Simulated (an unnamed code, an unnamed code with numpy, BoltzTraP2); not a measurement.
# BeTe: Seebeck coefficient, 600 K against p-type doping, fitted and tested on a withheld row

System: BeTe, 2 Be and 2 Te in the cell, space group P6_3mc. Cell as run: a = 3.911, b = 3.911, c = 6.463 Å, angles 90.0, 90.0, 120.0°, 4 atoms. From the study “BeTe: band edges, effective masses and transport”.

Method: DFT LDA, scalar-relativistic, plane waves, PAW (unnamed code). Settings shared by all rows: cutoff 420 eV. At 300 K and 1e18 cm⁻³ the electrons give a Lorenz number of 2.34e-8 V²/K², against 1.86e-8 for one parabolic band: non-parabolic or further bands raise it, and so does an edge that the interpolation resolves poorly, so the value is rough. The order of the valleys is fragile: by their volume potentials in LDA the M valley drops below the K valley at a volume change of about +1.7 %, while the starting entry lies at +6.4 %, beyond that point. Semilocal functionals usually give gaps that are too small, and light masses that are too light along with them. Spin–orbit coupling is left out, which can shift and split bands of the heavier elements.

Boltzmann transport in rigid bands with a constant relaxation time, without phonon drag. Mean of the diagonal.

Results; the value marked ? is withheld:

| p-type doping (cm⁻³) | Seebeck coefficient, 600 K (μV/K) |
| --- | --- |
| 1.000e17 | 772.6 |
| 1.000e18 | ? |
| 3.000e18 | 480.0 |
| 1.000e19 | 377.3 |
| 3.000e19 | 285.8 |
| 1.000e20 | 192.5 |
| 3.000e20 | 123.4 |
| 1.000e21 | 70.0 |

**Question.** What Seebeck coefficient, 600 K should the row at p-type doping = 1.000e18 cm⁻³ hold? Fit a suitable law to the other rows.

**Law.** For a non-degenerate semiconductor the Seebeck coefficient moves by (k/e) ln 10 = 198 μV/K for each decade of carriers, a straight line in log10 n. Only rows with |S| over 200 μV/K (a picked bound, near the onset of degeneracy) and past any maximum of |S| are used. In symbols, S = c0 + c1 log10 n, with Seebeck coefficient, 600 K in μV/K.

**Fit.** Least squares on 4 rows: the means are 18.4885 for log10 n and 478.925 for the value; the sums about the means are Sxx = 3.45453 and Sxy = -680.033. So c1 = Sxy/Sxx = -196.853 and c0 = 478.925 − c1 × 18.4885 = 4118.43.

| p-type doping (cm⁻³) | log10 n | computed | fit | computed − fit |
| --- | --- | --- | --- | --- |
| 1.000e17 | 17 | 772.6 | 771.93 | 0.67 |
| 3.000e18 | 18.477 | 480.0 | 481.18 | -1.18 |
| 1.000e19 | 19 | 377.3 | 378.22 | -0.92 |
| 3.000e19 | 19.477 | 285.8 | 284.32 | 1.48 |

The slope is -197 μV/K a decade, 99 % of the non-degenerate 198.

**Prediction.** At p-type doping = 1.000e18 cm⁻³, log10 n = 18, so the law predicts 575.08 μV/K. The computed value is 574.3 μV/K, 0.78 below the prediction (0.1 % of it). The row lies between fitted rows, so this is an interpolation. The miss is smaller than the rms residual of the fit, 1.10.

Wall times in the study that this comes from, which may hold more runs than are used here (unnamed code, LDA, BeTe, 4 atoms, cutoff 420 eV), all on 2 threads of Arm Neoverse V2, shared host:

| run | k-mesh | dense mesh | runs | wall time |
| --- | --- | --- | --- | --- |
| SCF | 6×6×4 | – | 1 | 2.2 s |
| cell relaxation | 9×9×4 | – | 2 | 13 to 18 s each |
| SCF, dense-mesh levels and bands, from a saved state | 9×9×4 | 18×18×10 | 1 | 25 s |
| SCF and states at listed k-points, from a saved state | 9×9×4 | – | 1 | 22 s |

[Hosts, paths, dates, database ids (printed as entryN), source tags and the programs' standing remarks are cut or masked in the printed files.]
